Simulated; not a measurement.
# Ga2O3 (R-3c): V_Ga-H, q = 0

Wanted: the geometry of V_Ga-H at charge 0 in Ga2O3 (R-3c), and the states that it brings. We take a cell of 80 host atoms with 1 Ga taken out and 1 H put in.

Calculated with an electronic-structure code; plane-wave PAW DFT, PBEsol; relaxation and single points of a defect supercell.

## (1) Starting point

The cell holds 80 atoms: 31 Ga, 48 O and 1 H. Its edges and angles: a = 10.665 Å, b = 10.665 Å, c = 10.665 Å, α = 55.9°, β = 55.9°, γ = 55.9°. It derives from Ga2O3 (space group R-3c). Nearest the centre at fractional (0.572, 0.572, 0.572): H80 at 0.93 Å, O57 at 1.93 Å, O35 at 1.93 Å, O66 at 1.93 Å, O68 at 2.08 Å, O39 at 2.08 Å, O60 at 2.08 Å, Ga73 at 2.84 Å.

Coordinates:

```xyz
80
Lattice="5.0010 2.8873 8.9658 -5.0010 2.8873 8.9658 0.0000 -5.7747 8.9658" Properties=species:S:1:pos:R:3 pbc="T T T"
Ga    0.0000    0.0000   11.5084
Ga    0.0000    0.0000    8.6647
Ga    0.0000    0.0000    1.9403
Ga    0.0000    0.0000    4.7840
O     0.7571    1.5760    5.6036
O     0.9863   -1.4437    5.6036
O    -1.7434   -0.1323    5.6036
O    -0.7571   -1.5760    7.8451
O     1.7434    0.1323    7.8451
O    -0.9863    1.4437    7.8451
Ga    0.0000   -2.8873   15.9913
Ga    0.0000   -2.8873   13.1476
Ga    0.0000   -2.8873    6.4232
Ga    0.0000   -2.8873    9.2670
O     0.7571   -1.3114   10.0866
O     0.9863   -4.3310   10.0866
O    -1.7434   -3.0197   10.0866
O    -0.7571   -4.4633   12.3280
O     1.7434   -2.7550   12.3280
O    -0.9863   -1.4437   12.3280
Ga   -2.5005    1.4437   15.9913
Ga   -2.5005    1.4437   13.1476
Ga   -2.5005    1.4437    6.4232
Ga   -2.5005    1.4437    9.2670
O    -1.7434    3.0197   10.0866
O    -1.5142    0.0000   10.0866
O    -4.2439    1.3114   10.0866
O    -3.2576   -0.1323   12.3280
O    -0.7571    1.5760   12.3280
O    -3.4868    2.8873   12.3280
Ga   -2.5005   -1.4437   20.4742
Ga   -2.5005   -1.4437   17.6305
Ga   -2.5005   -1.4437   10.9061
Ga   -2.5005   -1.4437   13.7499
O    -1.7434    0.1323   14.5695
O    -1.5142   -2.8873   14.5695
O    -4.2439   -1.5760   14.5695
O    -3.2576   -3.0197   16.8109
O    -0.7571   -1.3114   16.8109
O    -3.4868    0.0000   16.8109
Ga    2.5005    1.4437   15.9913
Ga    2.5005    1.4437   13.1476
Ga    2.5005    1.4437    6.4232
Ga    2.5005    1.4437    9.2670
O     3.2576    3.0197   10.0866
O     3.4868    0.0000   10.0866
O     0.7571    1.3114   10.0866
O     1.7434   -0.1323   12.3280
O     4.2439    1.5760   12.3280
O     1.5142    2.8873   12.3280
Ga    2.5005   -1.4437   20.4742
Ga    2.5005   -1.4437   17.6305
Ga    2.5005   -1.4437   10.9061
Ga    2.5005   -1.4437   13.7499
O     3.2576    0.1323   14.5695
O     3.4868   -2.8873   14.5695
O     0.7571   -1.5760   14.5695
O     1.7434   -3.0197   16.8109
O     4.2439   -1.3114   16.8109
O     1.5142    0.0000   16.8109
Ga    0.0000    2.8873   20.4742
Ga    0.0000    2.8873   17.6305
Ga    0.0000    2.8873   10.9061
Ga    0.0000    2.8873   13.7499
O     0.7571    4.4633   14.5695
O     0.9863    1.4437   14.5695
O    -1.7434    2.7550   14.5695
O    -0.7571    1.3114   16.8109
O     1.7434    3.0197   16.8109
O    -0.9863    4.3310   16.8109
Ga    0.0000    0.0000   24.9572
Ga    0.0000    0.0000   22.1134
Ga    0.0000    0.0000   18.2328
O     0.7571    1.5760   19.0524
O     0.9863   -1.4437   19.0524
O    -1.7434   -0.1323   19.0524
O    -0.7571   -1.5760   21.2938
O     1.7434    0.1323   21.2938
O    -0.9863    1.4437   21.2938
H    -0.8395    0.0629   14.9952
```

The host's dielectric constants go in as inputs: (4.48, 4.48, 4.34) for the electrons alone, (13.08, 13.08, 18.82) with the ions, from a response run on this crystal (DFPT, PBEsol) at that run's own cell.

The cell's shortest repeat is 10.0 Å.

## (2) Relaxing the atoms, PBEsol

Each atom starts 0.05 Å or so off its site in a random direction. Forces are taken at one point at (¼, ¼, ¼).

File q0.relax/input.yaml:

```yaml
crystal:
  lattice:
    - [2.50051634, 1.4436738, 4.48291352]
    - [-2.50051634, 1.4436738, 4.48291352]
    - [0.0, -2.88734754, 4.48291354]
  atoms:
    - { symbol: Ga, position: [0.85572467, 0.85572467, 0.85572467] }
    - { symbol: Ga, position: [0.64427533, 0.64427533, 0.64427533] }
    - { symbol: Ga, position: [0.14427533, 0.14427533, 0.14427533] }
    - { symbol: Ga, position: [0.35572467, 0.35572467, 0.35572467] }
    - { symbol: O, position: [0.75, 0.4472156, 0.0527844] }
    - { symbol: O, position: [0.4472156, 0.0527844, 0.75] }
    - { symbol: O, position: [0.0527844, 0.75, 0.4472156] }
    - { symbol: O, position: [0.25, 0.5527844, 0.9472156] }
    - { symbol: O, position: [0.9472156, 0.25, 0.5527844] }
    - { symbol: O, position: [0.5527844, 0.9472156, 0.25] }
  supercell: [2, 2, 2]
  defects:
    - { vacancy: 72 }
    - { interstitial: { symbol: H, position: [0.477196, 0.645057, 0.550226] } }
basis:
  ecutwfc: 420
  xc_grid: 2
hamiltonian:
  xc: pbesol
  pseudopotentials: { kind: paw, paw: { folder: soft_1 }, xc_functional: pbe }
kpoints:
  mp_grid: { grid: [1, 1, 1], shift: [0.25, 0.25, 0.25] }
scf:
  occupations: { method: fixed }
  max_iter: 80
output:
  forces: true
  charged_corrections:
    epsilon: [4.48, 4.48, 4.34]
    static_epsilon: [13.08, 13.08, 18.82]
    defect_position: [0.572138, 0.572138, 0.572138]
relax:
  f_tol: 0.02
  max_steps: 80
  random_displacement: { amplitude: 0.05, seed: 123 }
checkpoint:
  write: "../q0.relax.run"
  compress: false
  write_wavefunctions: true
  write_every: 100000
```

Started as:

```sh
$ dft run input.yaml --threads 4 --pin off --max-ram 15073MiB --backend cpu --events-out ev --progress --plain --runs-dir out
```

Numbers of over 12 decimals in the logs are rounded to 6 here.

The log of the run:

```text
[... repeated set-up lines and file paths are left out, and long positions are rounded to six places ...]
Engine: dft, aarch64-unknown-linux-gnu
Pseudopotentials: kind: paw
Pseudopotential: Ga, paw, valence charge 13, recommended cutoff 420 eV (normal), soft_1/Ga.paw
Pseudopotential: O, paw, valence charge 6, recommended cutoff 420 eV (normal), soft_1/O.paw
Pseudopotential: H, paw, valence charge 1, recommended cutoff 420 eV (normal), soft_1/H.paw
Functional definition: PBEsol
  exchange = pbesol_x
  correlation = pbesol_c
Crystal: 80 atoms, lattice volume = 776.784 Å³
Basis set: ecut = 420 eV, 15215 PW (Γ), exchange–correlation on 144×144×144 points (8 copies of the dense FFT grid, shifted against one another)
Bands: 426, of which v1, the nominal top of the filled ones, is band 346 counted from 1 (345 counted from 0)
Symmetry: 1 space group operations
k-points: 1
Non-local potential: Ga, projectors of the file, l = 0: 2, l = 1: 2, l = 2: 3, l = 3: 1
Non-local potential: O, projectors of the file, l = 0: 2, l = 1: 2, l = 2: 1
Non-local potential: H, projectors of the file, l = 0: 2, l = 1: 1
PAW form: soft (Blöchl's): semilocal exchange-correlation on the pseudo side does not see the compensation charge
PAW frozen core: Ga, regenerated for the run's functional, and the local potential with it (the file was generated under x = pbe(κ = 0.804, μ = 0.219515), c = pbe(β = 0.066725))
PAW frozen core: O, regenerated for the run's functional, and the local potential with it (the file was generated under x = pbe(κ = 0.804, μ = 0.219515), c = pbe(β = 0.066725))
PAW one-centre angular grid: Ga, 590 points (default); XC on 64 Gauss nodes
PAW one-centre angular grid: O, 110 points (default); XC on 64 Gauss nodes
PAW one-centre angular grid: H, 110 points (default); XC on 64 Gauss nodes
Initial density: superposition of atomic densities (chi_scale 0.1, normalization cell, long waves kept (reshape's long-wave potential 0.36 eV rms))
Initial wavefunctions: pseudopotential atomic-orbital guess
Functional: x = pbesol(κ = 0.804, μ = 0.123457), c = pbesol(β = 0.046)
SCF iter   1: F=—  HF=-143015.965382 eV  |F-HF|=—  |Δ(HF+E_count)|=         —  Δρ=1.24e-1  dr2=5.84e1  ethr=3.10e-3  ⟨swp⟩=4.0  Hψ=1167  notcnv=0  defer=77
preconditioner: auto → Resta (q_TF=auto, 2.676 Å⁻¹)  ε∞=4.4  [insulator: Δε(μ)=0.350 eV  Ē_g=18.925 eV  n_scr=264 (ndim 8)  ℏωp=35.0 eV  f_vac=0.000  ε∞_Penn≈4.4]
SCF iter   2: F=—  HF=-143004.863339 eV  |F-HF|=—  |Δ(HF+E_count)|=    1.11e1  Δρ=6.94e-2  dr2=2.73e1  ethr=3.10e-3  ⟨swp⟩=2.0  Hψ=762  notcnv=0  defer=78
SCF iter   3: F=—  HF=-143002.272232 eV  |F-HF|=—  |Δ(HF+E_count)|=    2.59e0  Δρ=5.60e-2  dr2=2.36e1  ethr=3.10e-3  ⟨swp⟩=3.0  Hψ=810  notcnv=0  defer=77
SCF iter   4: F=—  HF=-142997.897572 eV  |F-HF|=—  |Δ(HF+E_count)|=    4.37e0  Δρ=3.10e-2  dr2=9.64e0  ethr=3.10e-3  ⟨swp⟩=2.0  Hψ=765  notcnv=0  defer=78
SCF iter   5: F=—  HF=-142998.223089 eV  |F-HF|=—  |Δ(HF+E_count)|=   3.26e-1  Δρ=3.08e-2  dr2=9.17e0  ethr=1.39e-3  ⟨swp⟩=2.0  Hψ=510  notcnv=0  defer=78
SCF iter   6: F=—  HF=-142998.369806 eV  |F-HF|=—  |Δ(HF+E_count)|=   1.47e-1  Δρ=3.70e-2  dr2=1.40e1  ethr=1.33e-3  ⟨swp⟩=2.0  Hψ=653  notcnv=0  defer=78
SCF iter   7: F=—  HF=-142997.656933 eV  |F-HF|=—  |Δ(HF+E_count)|=   7.13e-1  Δρ=2.21e-2  dr2=4.37e0  ethr=1.33e-3  ⟨swp⟩=2.0  Hψ=356  notcnv=0  defer=76
SCF iter   8: F=—  HF=-142997.726876 eV  |F-HF|=—  |Δ(HF+E_count)|=   6.99e-2  Δρ=1.67e-2  dr2=2.77e0  ethr=6.32e-4  ⟨swp⟩=2.0  Hψ=470  notcnv=0  defer=78
SCF iter   9: F=—  HF=-142997.733322 eV  |F-HF|=—  |Δ(HF+E_count)|=   6.45e-3  Δρ=2.07e-2  dr2=4.41e0  ethr=4.00e-4  ⟨swp⟩=2.0  Hψ=654  notcnv=0  defer=78
SCF iter  10: F=—  HF=-142997.552691 eV  |F-HF|=—  |Δ(HF+E_count)|=   1.81e-1  Δρ=9.62e-3  dr2=7.65e-1  ethr=4.00e-4  ⟨swp⟩=2.0  Hψ=351  notcnv=0  defer=76
SCF iter  11: F=—  HF=-142997.519567 eV  |F-HF|=—  |Δ(HF+E_count)|=   3.31e-2  Δρ=9.92e-3  dr2=9.46e-1  ethr=1.11e-4  ⟨swp⟩=2.0  Hψ=352  notcnv=0  defer=78
SCF iter  12: F=—  HF=-142997.485169 eV  |F-HF|=—  |Δ(HF+E_count)|=   3.44e-2  Δρ=6.86e-3  dr2=4.19e-1  ethr=1.11e-4  ⟨swp⟩=2.0  Hψ=654  notcnv=0  defer=78
SCF iter  13: F=—  HF=-142997.482146 eV  |F-HF|=—  |Δ(HF+E_count)|=   3.02e-3  Δρ=1.19e-2  dr2=1.28e0  ethr=6.05e-5  ⟨swp⟩=2.0  Hψ=463  notcnv=0  defer=77  recentre
SCF iter  14: F=—  HF=-142997.475217 eV  |F-HF|=—  |Δ(HF+E_count)|=   6.93e-3  Δρ=5.22e-3  dr2=2.66e-1  ethr=6.05e-5  ⟨swp⟩=2.0  Hψ=351  notcnv=0  defer=76
SCF iter  15: F=—  HF=-142997.483293 eV  |F-HF|=—  |Δ(HF+E_count)|=   8.08e-3  Δρ=1.06e-2  dr2=1.12e0  ethr=3.85e-5  ⟨swp⟩=2.0  Hψ=351  notcnv=0  defer=76  recentre
SCF iter  16: F=—  HF=-142997.468449 eV  |F-HF|=—  |Δ(HF+E_count)|=   1.48e-2  Δρ=2.99e-3  dr2=8.97e-2  ethr=3.85e-5  ⟨swp⟩=2.0  Hψ=351  notcnv=0  defer=76
SCF iter  17: F=—  HF=-142997.467810 eV  |F-HF|=—  |Δ(HF+E_count)|=   6.39e-4  Δρ=3.07e-3  dr2=9.43e-2  ethr=1.30e-5  ⟨swp⟩=1.0  Hψ=350  notcnv=0  defer=76
SCF iter  18: F=—  HF=-142997.467080 eV  |F-HF|=—  |Δ(HF+E_count)|=   7.30e-4  Δρ=1.26e-3  dr2=1.67e-2  ethr=1.30e-5  ⟨swp⟩=1.0  Hψ=350  notcnv=0  defer=76
SCF iter  19: F=—  HF=-142997.467028 eV  |F-HF|=—  |Δ(HF+E_count)|=   5.23e-5  Δρ=1.20e-3  dr2=1.29e-2  ethr=2.41e-6  ⟨swp⟩=1.0  Hψ=350  notcnv=0  defer=76
SCF iter  20: F=—  HF=-142997.466849 eV  |F-HF|=—  |Δ(HF+E_count)|=   1.79e-4  Δρ=2.22e-4  dr2=3.82e-4  ethr=1.87e-6  ⟨swp⟩=2.0  Hψ=355  notcnv=0  defer=76
SCF iter  21: F=—  HF=-142997.466029 eV  |F-HF|=—  |Δ(HF+E_count)|=   8.20e-4  Δρ=1.36e-4  dr2=1.63e-4  ethr=5.53e-8  ⟨swp⟩=2.0  Hψ=351  notcnv=0  defer=76
SCF iter  22: F=—  HF=-142997.466027 eV  |F-HF|=—  |Δ(HF+E_count)|=   2.08e-6  Δρ=6.44e-5  dr2=4.17e-5  ethr=2.36e-8  ⟨swp⟩=1.0  Hψ=350  notcnv=0  defer=76
SCF iter  23: F=—  HF=-142997.466027 eV  |F-HF|=—  |Δ(HF+E_count)|=   3.15e-7  Δρ=3.98e-5  dr2=1.62e-5  ethr=6.03e-9  ⟨swp⟩=1.0  Hψ=350  notcnv=0  defer=76
SCF iter  24: F=—  HF=-142997.466027 eV  |F-HF|=—  |Δ(HF+E_count)|=   5.22e-8  Δρ=4.16e-5  dr2=1.65e-5  ethr=1.45e-9  ⟨swp⟩=3.0  Hψ=1076  notcnv=0
SCF iter  25: F=-142997.466025 eV  HF=-142997.466027 eV  |F-HF|=2.32e-6  |Δ(HF+E_count)|=   2.16e-7  Δρ=1.66e-5  dr2=2.63e-6  ethr=1.45e-9  ⟨swp⟩=1.0  Hψ=780  notcnv=0
SCF 1 converged in 25 iterations: F = -142997.466025 eV  dr2 = 2.63e-6
  greatest PAW one-centre occupation: 0.998 electrons in one spin orbital (limit 2), on the Ga atom at site 20 (counted from 0), in its partial waves of l = 2
relax step   1: F+E_penalty+E_count = -142997.46602462 eV  Δ(F+E_penalty+E_count) = +0.000e0 eV  max|allowed force component| = 1.917e0 eV/Å  Δτ_max = 0.0000 Å  (25 SCF iters, dr2 threshold 1.00e-5 eV, accepted)
[... the SCF cycles and remarks between the steps are left out from here to the last step ...]
relax step   2: F+E_penalty+E_count = -142998.87507046 eV  Δ(F+E_penalty+E_count) = -1.409e0 eV  max|allowed force component| = 1.308e0 eV/Å  Δτ_max = 0.1497 Å  (18 SCF iters, dr2 threshold 1.00e-4 eV, accepted)
relax step   3: F+E_penalty+E_count = -142999.57506357 eV  Δ(F+E_penalty+E_count) = -7.000e-1 eV  max|allowed force component| = 8.916e-1 eV/Å  Δτ_max = 0.2000 Å  (16 SCF iters, dr2 threshold 1.00e-4 eV, accepted)
relax step   4: F+E_penalty+E_count = -142999.59715864 eV  Δ(F+E_penalty+E_count) = -2.210e-2 eV  max|allowed force component| = 1.501e-1 eV/Å  Δτ_max = 0.0426 Å  (13 SCF iters, dr2 threshold 1.00e-4 eV, accepted)
relax step   5: F+E_penalty+E_count = -142999.60542774 eV  Δ(F+E_penalty+E_count) = -8.269e-3 eV  max|allowed force component| = 2.080e-1 eV/Å  Δτ_max = 0.0856 Å  (16 SCF iters, dr2 threshold 1.41e-6 eV, accepted)
relax step   6: F+E_penalty+E_count = -142999.60872505 eV  Δ(F+E_penalty+E_count) = -3.297e-3 eV  max|allowed force component| = 6.373e-2 eV/Å  Δτ_max = 0.0696 Å  (14 SCF iters, dr2 threshold 2.70e-6 eV, accepted)
relax step   7: F+E_penalty+E_count = -142999.61063349 eV  Δ(F+E_penalty+E_count) = -1.908e-3 eV  max|allowed force component| = 6.301e-2 eV/Å  Δτ_max = 0.0204 Å  (15 SCF iters, accepted)
SCF iter   1: F=—  HF=-142999.612473 eV  |F-HF|=—  |Δ(HF+E_count)|=         —  Δρ=9.60e-4  dr2=4.73e-3  ethr=6.80e-6  ⟨swp⟩=4.0  Hψ=952  notcnv=0  defer=78
SCF iter   2: F=—  HF=-142999.615765 eV  |F-HF|=—  |Δ(HF+E_count)|=   3.29e-3  Δρ=3.65e-3  dr2=1.47e-1  ethr=6.83e-7  ⟨swp⟩=2.0  Hψ=763  notcnv=0  defer=76  recentre
SCF iter   3: F=—  HF=-142999.612470 eV  |F-HF|=—  |Δ(HF+E_count)|=   3.29e-3  Δρ=1.31e-3  dr2=1.71e-2  ethr=6.83e-7  ⟨swp⟩=2.0  Hψ=658  notcnv=0  defer=76
SCF iter   4: F=—  HF=-142999.612651 eV  |F-HF|=—  |Δ(HF+E_count)|=   1.80e-4  Δρ=1.75e-3  dr2=3.01e-2  ethr=6.83e-7  ⟨swp⟩=2.0  Hψ=378  notcnv=0  defer=74
SCF iter   5: F=—  HF=-142999.612020 eV  |F-HF|=—  |Δ(HF+E_count)|=   6.31e-4  Δρ=3.18e-4  dr2=9.79e-4  ethr=6.83e-7  ⟨swp⟩=2.0  Hψ=353  notcnv=0  defer=74
SCF iter   6: F=—  HF=-142999.611990 eV  |F-HF|=—  |Δ(HF+E_count)|=   2.93e-5  Δρ=8.71e-5  dr2=5.97e-5  ethr=1.41e-7  ⟨swp⟩=1.0  Hψ=352  notcnv=0  defer=74
SCF iter   7: F=—  HF=-142999.611230 eV  |F-HF|=—  |Δ(HF+E_count)|=   7.60e-4  Δρ=1.27e-4  dr2=1.58e-4  ethr=8.62e-9  ⟨swp⟩=2.0  Hψ=421  notcnv=0  defer=74
SCF iter   8: F=—  HF=-142999.611237 eV  |F-HF|=—  |Δ(HF+E_count)|=   7.48e-6  Δρ=1.24e-4  dr2=1.50e-4  ethr=8.62e-9  ⟨swp⟩=2.0  Hψ=402  notcnv=0  defer=74
SCF iter   9: F=—  HF=-142999.611234 eV  |F-HF|=—  |Δ(HF+E_count)|=   3.91e-6  Δρ=4.54e-5  dr2=1.99e-5  ethr=8.62e-9  ⟨swp⟩=1.0  Hψ=352  notcnv=0  defer=74
SCF iter  10: F=—  HF=-142999.611233 eV  |F-HF|=—  |Δ(HF+E_count)|=   1.95e-7  Δρ=1.11e-5  dr2=1.12e-6  ethr=2.87e-9  ⟨swp⟩=1.0  Hψ=352  notcnv=0  defer=74
SCF iter  11: F=—  HF=-142999.611233 eV  |F-HF|=—  |Δ(HF+E_count)|=   1.07e-7  Δρ=1.36e-5  dr2=2.08e-6  ethr=1.62e-10  ⟨swp⟩=2.0  Hψ=494  notcnv=0  defer=74
SCF iter  12: F=—  HF=-142999.611234 eV  |F-HF|=—  |Δ(HF+E_count)|=   1.55e-7  Δρ=2.58e-5  dr2=7.38e-6  ethr=1.62e-10  ⟨swp⟩=2.0  Hψ=375  notcnv=0  defer=74  recentre
SCF iter  13: F=—  HF=-142999.611234 eV  |F-HF|=—  |Δ(HF+E_count)|=   1.09e-7  Δρ=4.98e-6  dr2=2.41e-7  ethr=1.62e-10  ⟨swp⟩=2.0  Hψ=652  notcnv=0  defer=74
SCF iter  14: F=-142999.611234 eV  HF=-142999.611234 eV  |F-HF|=1.97e-8  |Δ(HF+E_count)|=   6.84e-9  Δρ=2.06e-6  dr2=3.45e-8  ethr=1.45e-11  ⟨swp⟩=2.0  Hψ=1081  notcnv=0
SCF 8 converged in 14 iterations: F = -142999.611234 eV  dr2 = 3.45e-8
relax step   8: F+E_penalty+E_count = -142999.61123352 eV  Δ(F+E_penalty+E_count) = -6.000e-4 eV  max|allowed force component| = 1.179e-2 eV/Å  Δτ_max = 0.0162 Å  (14 SCF iters, accepted)
NSCF: frozen V_eff on 1 k-points
the band table was solved once a step of the walk had ended and its energy, with any forces and stress, was formed, with the checks that follow a solve (1613 applications of the Hamiltonian). They found nothing against the state; [...]
SCF converged after 14 iterations
Free energy (F): -142999.611234 eV
Harris-Foulkes:  -142999.611234 eV  (|F-HF|=1.97e-8)
Internal energy: -142999.611234 eV  (E = F + TS)
E sigma→0 (E₀):  -142999.611234 eV
Fermi energy:    8.586979 eV
--- Per-component energies (eV) ---
  E_band       = -264.480217
  E_kinetic    = 11596.680849
  E_local      = -51824.796111  (includes V_loc(G=0)·N_el)
  E_nonlocal   = -121.383417
  E_hartree    = 30701.384500
  E_xc         = -5309.948561
  E_vxc        = -6064.734579  (∫ρ·V_xc dr)
  E_paw        = -68370.248692  (= ΣΔE_a)
  E_vpaw       = -15253.049866  (= ΣTr[D̂ρ^β])
  E_aug_tail   = 0.030725  (compensation charges beyond the density's cutoff)
  E_ewald      = -59699.776699
  E_core_change = 28.446172  (= ΣΔE_core)
  E_smearing   = -0.000000  (= −TS)
  E_closure    = 0.000000  (closes the sum)
  Σ components = -142999.611234   (vs F -142999.611234, Δ=0.00e0)
--- Forces (eV/Å), atoms counted from 1 ---
  atom   1  Ga     0.00735186     0.00076982    -0.00184525
  atom   2  Ga    -0.00098687    -0.00363443    -0.00356142
  [... 8 atoms left out ...]
  atom  11  Ga    -0.00235996     0.00012251     0.00035905
  [... 23 atoms left out ...]
  atom  35  O     -0.01169093     0.00619794    -0.00232339
  [... 3 atoms left out ...]
  atom  39  O      0.00024019    -0.00179075    -0.00255926
  [... 1 atom left out ...]
  atom  41  Ga     0.00013140    -0.00369381     0.00252107
  [... 15 atoms left out ...]
  atom  57  O     -0.00132586     0.00449615    -0.00654389
  [... 2 atoms left out ...]
  atom  60  O      0.00202308     0.00072277     0.00202537
  [... 5 atoms left out ...]
  atom  66  O     -0.00042522    -0.00075793     0.00300550
  [... 1 atom left out ...]
  atom  68  O     -0.00294559     0.00005659    -0.00520395
  [... 4 atoms left out ...]
  atom  73  Ga    -0.00111455     0.00095797    -0.00477547
  [... 6 atoms left out ...]
  atom  80  H      0.01179538    -0.00066579     0.00485402
  max |Σ_I F_I| component: 6.17e-5 eV/Å
--- Band table (eV) ---
  k-point 0: bands = ["-10.3295", "-10.0206", "-9.6836", "-9.4330", [... 418 left out ...] "20.3647", "20.4133", "20.5001", "20.5737"]
--- Relaxed structure (8 steps of the walk, 8 accepted, 0 SCFs on fresh bases) ---
  F+E_penalty+E_count = -142999.61123352 eV   max|allowed force component| = 1.179e-2 eV/Å
  atoms:
    - { symbol: Ga, position: [0.426473, 0.427704, 0.427514] }
    - { symbol: Ga, position: [0.318335, 0.323446, 0.320471] }
    [... 8 atoms left out ...]
    - { symbol: Ga, position: [0.431780, 0.436040, 0.915078] }
    [... 23 atoms left out ...]
    - { symbol: O, position: [0.371012, 0.724089, 0.530363] }
    [... 3 atoms left out ...]
    - { symbol: O, position: [0.469161, 0.632160, 0.788914] }
    [... 1 atom left out ...]
    - { symbol: Ga, position: [0.911719, 0.433921, 0.436148] }
    [... 15 atoms left out ...]
    - { symbol: O, position: [0.519584, 0.367257, 0.734231] }
    [... 2 atoms left out ...]
    - { symbol: O, position: [0.787051, 0.470942, 0.632138] }
    [... 5 atoms left out ...]
    - { symbol: O, position: [0.733685, 0.522242, 0.363804] }
    [... 1 atom left out ...]
    - { symbol: O, position: [0.629437, 0.789044, 0.469445] }
    [... 4 atoms left out ...]
    - { symbol: Ga, position: [0.672298, 0.674253, 0.673138] }
    [... 6 atoms left out ...]
    - { symbol: H, position: [0.466561, 0.623461, 0.544231] }
```

The job ended after 4 min (4 threads of Arm Neoverse V1, shared host; peak memory 2.2 GiB).

The steps of the relaxation:

```
step  energy less that of the first step (eV)  largest force component (eV/Å)
   1                                   0.0000                          1.9172
   2                                  -1.4090                          1.3081
   3                                  -2.1090                          0.8916
   4                                  -2.1311                          0.1501
   5                                  -2.1394                          0.2080
   6                                  -2.1427                          0.0637
   7                                  -2.1446                          0.0630
   8                                  -2.1452                          0.0118
```

The atoms that moved most (Å, from the sites as typed, ahead of the random displacement, the mean shift of all atoms taken out):

```csv
atom,dx,dy,dz,length
H80,0.063,-0.059,-0.340,0.351
O39,-0.050,-0.065,0.139,0.161
O60,0.075,-0.019,0.138,0.158
O68,-0.033,0.073,0.118,0.143
Ga41,-0.103,-0.077,-0.014,0.129
O66,0.079,0.081,-0.045,0.122
Ga73,-0.001,0.000,-0.122,0.122
O57,0.013,-0.104,-0.033,0.110
```

The largest force component ends at 0.0118 eV/Å, within the tolerance of 0.02 eV/Å. The energy fell by 2.15 eV, counted from the randomly displaced start.

Neighbours of the ideal centre at the end:

```csv
atom,distance (Å)
H80,1.076
O35,1.947
O57,2.033
O66,2.049
O68,2.218
O60,2.219
O39,2.233
Ga73,2.719
```

Neighbours of the added atoms: H80: O35 0.99, O57 2.29, O66 2.39 Å.

(Continued in part 2 of 2.)

[Logs are printed without paths, hosts, clocks, repeated set-up lines and the standing remarks that a program may print on its own settings, such as how far it seeks lower states.]

[Hosts, paths, dates, database ids (printed as entryN), source tags and the programs' standing remarks are cut or masked in the printed files.]

[A defect's name tells the site on which it was built; relaxed atoms can leave that site.]

[For some hosts the program warned that the k-mesh of the response run may be too coarse for force constants and the static dielectric constant; such warnings are not shown here.]
